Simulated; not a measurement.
# VClO (Pmmn): the host for defect calculations, part 3 of 4

Aim: the runs on the perfect crystal VClO (Pmmn) that a defect calculation needs first.

Plane-wave PAW DFT, PBEsol+U; relaxation of the host's cell and atoms; PAW set soft_1 (the session's first sound run).

So far. Step 3 (Dielectric tensors of the host): The principal values of the electronic dielectric tensor are 3.24, 3.97 and 4.61. The principal values of the static dielectric tensor are 3.93, 9.05 and 9.13.

### 4. Defect free supercell relaxed in its symmetry

This cell, the one that will hold the defects, is built from the relaxed host. Its coarser k-points can move the atoms a little, so it is relaxed from the symmetric sites, as the reference for the test of stability.

This step: plane-wave PAW DFT, PBEsol+U; relaxation of the defect-free supercell in its symmetry; PAW set soft_1.

System of this step: VClO (Pmmn). The cell holds 48 atoms: 16 V, 16 Cl and 16 O. Its edges and angles: a = 10.077 Å, b = 10.077 Å, c = 8.349 Å, α = 90.0°, β = 90.0°, γ = 82.7°.

The input, pristine.symmetric/input.yaml:

```yaml
crystal:
  lattice:
    - [6.6569483592, 7.5653300701, 0.0]
    - [-6.6569483592, 7.5653300701, 0.0]
    - [0.0, 0.0, 8.348612902]
  atoms:
    - { symbol: V, position: [0.125, 0.375, 0.1098370989], spin: 2.0 }
    - { symbol: V, position: [0.375, 0.125, 0.1098370989], spin: 2.0 }
    - { symbol: V, position: [0.125, 0.125, 0.890162903], spin: -2.0 }
    - { symbol: V, position: [0.375, 0.375, 0.890162903], spin: -2.0 }
    - { symbol: Cl, position: [0.0, 0.25, 0.6863945751] }
    - { symbol: Cl, position: [0.25, 0.0, 0.6863945751] }
    - { symbol: Cl, position: [0.0, 0.0, 0.313605385] }
    - { symbol: Cl, position: [0.25, 0.25, 0.313605385] }
    - { symbol: O, position: [0.0, 0.0, 0.9592431229] }
    - { symbol: O, position: [0.25, 0.25, 0.9592431229] }
    - { symbol: O, position: [0.0, 0.25, 0.0407569152] }
    - { symbol: O, position: [0.25, 0.0, 0.0407569152] }
    - { symbol: V, position: [0.125, 0.875, 0.1098370989], spin: 2.0 }
    - { symbol: V, position: [0.375, 0.625, 0.1098370989], spin: 2.0 }
    - { symbol: V, position: [0.125, 0.625, 0.890162903], spin: -2.0 }
    - { symbol: V, position: [0.375, 0.875, 0.890162903], spin: -2.0 }
    - { symbol: Cl, position: [0.0, 0.75, 0.6863945751] }
    - { symbol: Cl, position: [0.25, 0.5, 0.6863945751] }
    - { symbol: Cl, position: [0.0, 0.5, 0.313605385] }
    - { symbol: Cl, position: [0.25, 0.75, 0.313605385] }
    - { symbol: O, position: [0.0, 0.5, 0.9592431229] }
    - { symbol: O, position: [0.25, 0.75, 0.9592431229] }
    - { symbol: O, position: [0.0, 0.75, 0.0407569152] }
    - { symbol: O, position: [0.25, 0.5, 0.0407569152] }
    - { symbol: V, position: [0.625, 0.375, 0.1098370989], spin: 2.0 }
    - { symbol: V, position: [0.875, 0.125, 0.1098370989], spin: 2.0 }
    - { symbol: V, position: [0.625, 0.125, 0.890162903], spin: -2.0 }
    - { symbol: V, position: [0.875, 0.375, 0.890162903], spin: -2.0 }
    - { symbol: Cl, position: [0.5, 0.25, 0.6863945751] }
    - { symbol: Cl, position: [0.75, 0.0, 0.6863945751] }
    - { symbol: Cl, position: [0.5, 0.0, 0.313605385] }
    - { symbol: Cl, position: [0.75, 0.25, 0.313605385] }
    - { symbol: O, position: [0.5, 0.0, 0.9592431229] }
    - { symbol: O, position: [0.75, 0.25, 0.9592431229] }
    - { symbol: O, position: [0.5, 0.25, 0.0407569152] }
    - { symbol: O, position: [0.75, 0.0, 0.0407569152] }
    - { symbol: V, position: [0.625, 0.875, 0.1098370989], spin: 2.0 }
    - { symbol: V, position: [0.875, 0.625, 0.1098370989], spin: 2.0 }
    - { symbol: V, position: [0.625, 0.625, 0.890162903], spin: -2.0 }
    - { symbol: V, position: [0.875, 0.875, 0.890162903], spin: -2.0 }
    - { symbol: Cl, position: [0.5, 0.75, 0.6863945751] }
    - { symbol: Cl, position: [0.75, 0.5, 0.6863945751] }
    - { symbol: Cl, position: [0.5, 0.5, 0.313605385] }
    - { symbol: Cl, position: [0.75, 0.75, 0.313605385] }
    - { symbol: O, position: [0.5, 0.5, 0.9592431229] }
    - { symbol: O, position: [0.75, 0.75, 0.9592431229] }
    - { symbol: O, position: [0.5, 0.75, 0.0407569152] }
    - { symbol: O, position: [0.75, 0.5, 0.0407569152] }
magnetization:
  spin_polarized: true
  initial_magnetization: 0
  spin_locking: { lock_magnetization: hard }
basis:
  ecutwfc: 420
  xc_grid: 2
hamiltonian:
  xc: pbesol
  hubbard:
    sites: [{ species: V, l: d, u_eff: 4.0 }]
    projectors: ortho-atomic
  pseudopotentials: { kind: paw, paw: { folder: soft_1 }, xc_functional: pbe }
kpoints:
  mp_grid: { grid: [1, 1, 1] }
scf:
  occupations: { method: fermi_dirac, width: 0.01 }
  max_iter: 100
  lower_state_search: "off"
output:
  forces: true
relax:
  f_tol: 0.015
  max_steps: 60
  escape_saddle: false
checkpoint:
  write: "../pristine.symmetric.run"
  compress: false
  write_wavefunctions: false
  write_every: 100000
```

The run is started by

```sh
$ dft run input.yaml --threads 4 --pin off --max-ram 9420MiB --backend cpu --events-out ev --progress --plain --runs-dir out
```

Numbers of over 12 decimals in the logs are rounded to 6 here.

Log:

```text
[...]
Crystal: 48 atoms, lattice volume = 840.906 Å³
Basis set: ecut = 420 eV, 16437 PW (Γ), exchange–correlation on 144×144×120 points (8 copies of the dense FFT grid, shifted against one another)
Bands: 256, of which v1, the nominal top of the filled ones, is band 208 counted from 1 (207 counted from 0)
Symmetry: 32 space group operations
[...]
k-points: 1
[...]
Starting moments: Σ|m| = 32 μB on 16 of 48 sites
[...]
SCF iter   1: F=—  HF=-72170.307016 eV  |F-HF|=—  |Δ(HF+E_count)|=         —  Δρ=1.17e-1 (↑1.17e-1 ↓1.17e-1)  dr2=1.09e3  dr2_m=1.93e1  M=0.000 μB ∫|m|=59.830 μB  β_m=0.30  ethr=3.10e-3  ⟨swp⟩=7.0  Hψ=1864  notcnv=0  defer=45
[...]
SCF iter  12: F=-72118.672377 eV  HF=-72118.672378 eV  |F-HF|=3.42e-7  |Δ(HF+E_count)|=   1.24e-5  Δρ=6.59e-6 (↑6.00e-6 ↓6.59e-6)  dr2=1.01e-6  dr2_m=3.10e-8  M=0.000 μB ∫|m|=33.457 μB  ethr=1.35e-9  ⟨swp⟩=4.0  Hψ=1540  notcnv=0
SCF 1 converged in 12 iterations: F = -72118.672377 eV  dr2 = 1.01e-6
[...]
relax step   1: F+E_penalty+E_count = -72118.67237748 eV  Δ(F+E_penalty+E_count) = +0.000e0 eV  max|allowed force component| = 1.863e-2 eV/Å  Δτ_max = 0.0000 Å  (12 SCF iters, dr2 threshold 5.63e-6 eV, accepted)
[...]
SCF iter   5: F=-72118.672496 eV  HF=-72118.672496 eV  |F-HF|=1.90e-8  |Δ(HF+E_count)|=   6.22e-8  Δρ=8.75e-7 (↑8.52e-7 ↓8.75e-7)  dr2=1.61e-8  dr2_m=1.32e-9  M=0.000 μB ∫|m|=33.455 μB  ethr=2.40e-11  ⟨swp⟩=3.0  Hψ=1320  notcnv=0
SCF 2 converged in 5 iterations: F = -72118.672496 eV  dr2 = 1.61e-8
relax step   2: F+E_penalty+E_count = -72118.67249644 eV  Δ(F+E_penalty+E_count) = -1.190e-4 eV  max|allowed force component| = 5.592e-3 eV/Å  Δτ_max = 0.0007 Å  (5 SCF iters, accepted)
SCF converged after 5 iterations
Magnetization: 0.0000 μB (208.0000 up, 208.0000 down)
Absolute magnetization: 33.5283 μB (∫|ρ↑−ρ↓|, with the PAW one-centre terms)
[...]
Per-site moments (μB) at R_I (Å): [(1.529314, 0.815542), (1.529314, 0.815542), (-1.529314, 0.815542), [... 45 left out ...]
Free energy (F): -72118.672496 eV
[...]
Internal energy: -72118.672496 eV  (E = F + TS)
E sigma→0 (E₀):  -72118.672496 eV
Fermi energy:    6.232256 (↑ 6.232254, ↓ 6.232258) eV
[...]
--- Forces (eV/Å), atoms counted from 1 ---
  atom   1  V     -0.00000000    -0.00000000    -0.00559200
  atom   2  V     -0.00000000    -0.00000000    -0.00559200
  atom   3  V      0.00000000     0.00000000     0.00559111
  atom   4  V      0.00000000     0.00000000     0.00559111
  atom   5  Cl     0.00000000    -0.00000000    -0.00129652
  atom   6  Cl    -0.00000000    -0.00000000    -0.00129652
  atom   7  Cl    -0.00000000     0.00000000     0.00128117
  atom   8  Cl    -0.00000000     0.00000000     0.00128117
  atom   9  O      0.00000000    -0.00000000    -0.00055062
  atom  10  O      0.00000000    -0.00000000    -0.00055062
  atom  11  O      0.00000000     0.00000000     0.00056596
  atom  12  O     -0.00000000     0.00000000     0.00056596
  atom  13  V      0.00000000    -0.00000000    -0.00559200
  atom  14  V      0.00000000    -0.00000000    -0.00559200
  atom  15  V      0.00000000     0.00000000     0.00559111
  atom  16  V      0.00000000     0.00000000     0.00559111
  atom  17  Cl    -0.00000000    -0.00000000    -0.00129652
  atom  18  Cl    -0.00000000    -0.00000000    -0.00129652
  atom  19  Cl     0.00000000     0.00000000     0.00128117
  atom  20  Cl    -0.00000000     0.00000000     0.00128117
  atom  21  O      0.00000000    -0.00000000    -0.00055062
  atom  22  O     -0.00000000    -0.00000000    -0.00055062
  atom  23  O      0.00000000     0.00000000     0.00056596
  atom  24  O     -0.00000000     0.00000000     0.00056596
  atom  25  V     -0.00000000    -0.00000000    -0.00559200
  atom  26  V     -0.00000000    -0.00000000    -0.00559200
  atom  27  V     -0.00000000     0.00000000     0.00559111
  atom  28  V      0.00000000     0.00000000     0.00559111
  atom  29  Cl     0.00000000    -0.00000000    -0.00129652
  atom  30  Cl     0.00000000    -0.00000000    -0.00129652
  atom  31  Cl     0.00000000     0.00000000     0.00128117
  atom  32  Cl     0.00000000     0.00000000     0.00128117
  atom  33  O      0.00000000    -0.00000000    -0.00055062
  atom  34  O      0.00000000    -0.00000000    -0.00055062
  atom  35  O     -0.00000000     0.00000000     0.00056596
  atom  36  O      0.00000000     0.00000000     0.00056596
  atom  37  V      0.00000000    -0.00000000    -0.00559200
  atom  38  V      0.00000000    -0.00000000    -0.00559200
  atom  39  V      0.00000000     0.00000000     0.00559111
  atom  40  V      0.00000000     0.00000000     0.00559111
  atom  41  Cl    -0.00000000    -0.00000000    -0.00129652
  atom  42  Cl     0.00000000    -0.00000000    -0.00129652
  atom  43  Cl     0.00000000     0.00000000     0.00128117
  atom  44  Cl     0.00000000     0.00000000     0.00128117
  atom  45  O      0.00000000    -0.00000000    -0.00055062
  atom  46  O     -0.00000000    -0.00000000    -0.00055062
  atom  47  O     -0.00000000     0.00000000     0.00056596
  atom  48  O     -0.00000000     0.00000000     0.00056596
  max |Σ_I F_I| component: 7.20e-6 eV/Å
Occupation matrices written to <dir>
--- Relaxed structure (2 steps of the walk, 2 accepted, 0 SCFs on fresh bases) ---
  F+E_penalty+E_count = -72118.67249644 eV   max|allowed force component| = 5.592e-3 eV/Å
  atoms:
    - { symbol: V, position: [0.125000, 0.375000, 0.109758] }
    - { symbol: V, position: [0.375000, 0.125000, 0.109758] }
    - { symbol: V, position: [0.125000, 0.125000, 0.890242] }
    - { symbol: V, position: [0.375000, 0.375000, 0.890242] }
    - { symbol: Cl, position: [-1.3877787807814457e-17, 0.250000, 0.686419] }
    - { symbol: Cl, position: [0.250000, -1.3877787807814457e-17, 0.686419] }
    - { symbol: Cl, position: [0, 0, 0.313582] }
    - { symbol: Cl, position: [0.250000, 0.250000, 0.313582] }
    - { symbol: O, position: [0, 0, 0.959225] }
    - { symbol: O, position: [0.250000, 0.250000, 0.959225] }
    - { symbol: O, position: [-1.3877787807814457e-17, 0.250000, 0.040775] }
    - { symbol: O, position: [0.250000, -1.3877787807814457e-17, 0.040775] }
    - { symbol: V, position: [0.125000, 0.875000, 0.109758] }
    - { symbol: V, position: [0.375000, 0.625000, 0.109758] }
    - { symbol: V, position: [0.125000, 0.625, 0.890242] }
    - { symbol: V, position: [0.375000, 0.875000, 0.890242] }
    - { symbol: Cl, position: [0.0, 0.750000, 0.686419] }
    - { symbol: Cl, position: [0.250000, 0.500000, 0.686419] }
    - { symbol: Cl, position: [-2.7755575615628914e-17, 0.500000, 0.313582] }
    - { symbol: Cl, position: [0.250000, 0.750000, 0.313582] }
    - { symbol: O, position: [-2.7755575615628914e-17, 0.500000, 0.959225] }
    - { symbol: O, position: [0.250000, 0.750000, 0.959225] }
    - { symbol: O, position: [0.0, 0.750000, 0.040775] }
    - { symbol: O, position: [0.250000, 0.500000, 0.040775] }
    - { symbol: V, position: [0.625000, 0.375000, 0.109758] }
    - { symbol: V, position: [0.875000, 0.125000, 0.109758] }
    - { symbol: V, position: [0.625, 0.125000, 0.890242] }
    - { symbol: V, position: [0.875000, 0.375000, 0.890242] }
    - { symbol: Cl, position: [0.500000, 0.250000, 0.686419] }
    - { symbol: Cl, position: [0.750000, 0.0, 0.686419] }
    - { symbol: Cl, position: [0.500000, -2.7755575615628914e-17, 0.313582] }
    - { symbol: Cl, position: [0.750000, 0.250000, 0.313582] }
    - { symbol: O, position: [0.500000, -2.7755575615628914e-17, 0.959225] }
    - { symbol: O, position: [0.750000, 0.250000, 0.959225] }
    - { symbol: O, position: [0.500000, 0.250000, 0.040775] }
    - { symbol: O, position: [0.750000, 0.0, 0.040775] }
    - { symbol: V, position: [0.625000, 0.875000, 0.109758] }
    - { symbol: V, position: [0.875000, 0.625000, 0.109758] }
    - { symbol: V, position: [0.625, 0.625, 0.890242] }
    - { symbol: V, position: [0.875000, 0.875000, 0.890242] }
    - { symbol: Cl, position: [0.5, 0.75, 0.686419] }
    - { symbol: Cl, position: [0.75, 0.5, 0.686419] }
    - { symbol: Cl, position: [0.500000, 0.500000, 0.313582] }
    - { symbol: Cl, position: [0.750000, 0.750000, 0.313582] }
    - { symbol: O, position: [0.500000, 0.500000, 0.959225] }
    - { symbol: O, position: [0.750000, 0.750000, 0.959225] }
    - { symbol: O, position: [0.5, 0.75, 0.040775] }
    - { symbol: O, position: [0.75, 0.5, 0.040775] }
```

Wall time 21 s (4 threads of Arm Neoverse V1, shared host); peak memory 1.5 GiB.

No atom moved by 0.005 Å in the relaxation.

This step gave:

```yaml
integral_of_the_absolute_spin_density: 33.53 μB
spin_contamination: 16.16
```

Site moment by element, in μB:

```tsv
element	atoms	mean	spread (r.m.s.)	least	largest
V	16	0.00	1.53	-1.53	1.53
Cl	16	0.00	0.02	-0.02	0.02
O	16	0.00	0.01	-0.01	0.01
```

The atoms farthest from the mean of their element:

```tsv
atom	x, y, z (Å)	site moment (μB)
V16	-3.33, 9.46, 7.43	-1.53
V28	3.33, 9.46, 7.43	-1.53
V3	0.00, 1.89, 7.43	-1.53
V4	0.00, 5.67, 7.43	-1.53
V40	0.00, 13.24, 7.43	-1.53
V2	1.66, 3.78, 0.92	1.53
V25	1.66, 7.57, 0.92	1.53
V14	-1.66, 7.57, 0.92	1.53
```

[end of part 3 of 4]

[Logs are printed without paths, hosts, clocks, repeated set-up lines and the standing remarks that a program may print on its own settings, such as how far it seeks lower states.]

[Hosts, paths, dates, database ids (printed as entryN), source tags and the programs' standing remarks are cut or masked in the printed files.]

[Runs of the host that timed out are not shown.]

[For some hosts the program warned that the k-mesh of the response run may be too coarse for force constants and the static dielectric constant; such warnings are not always shown.]
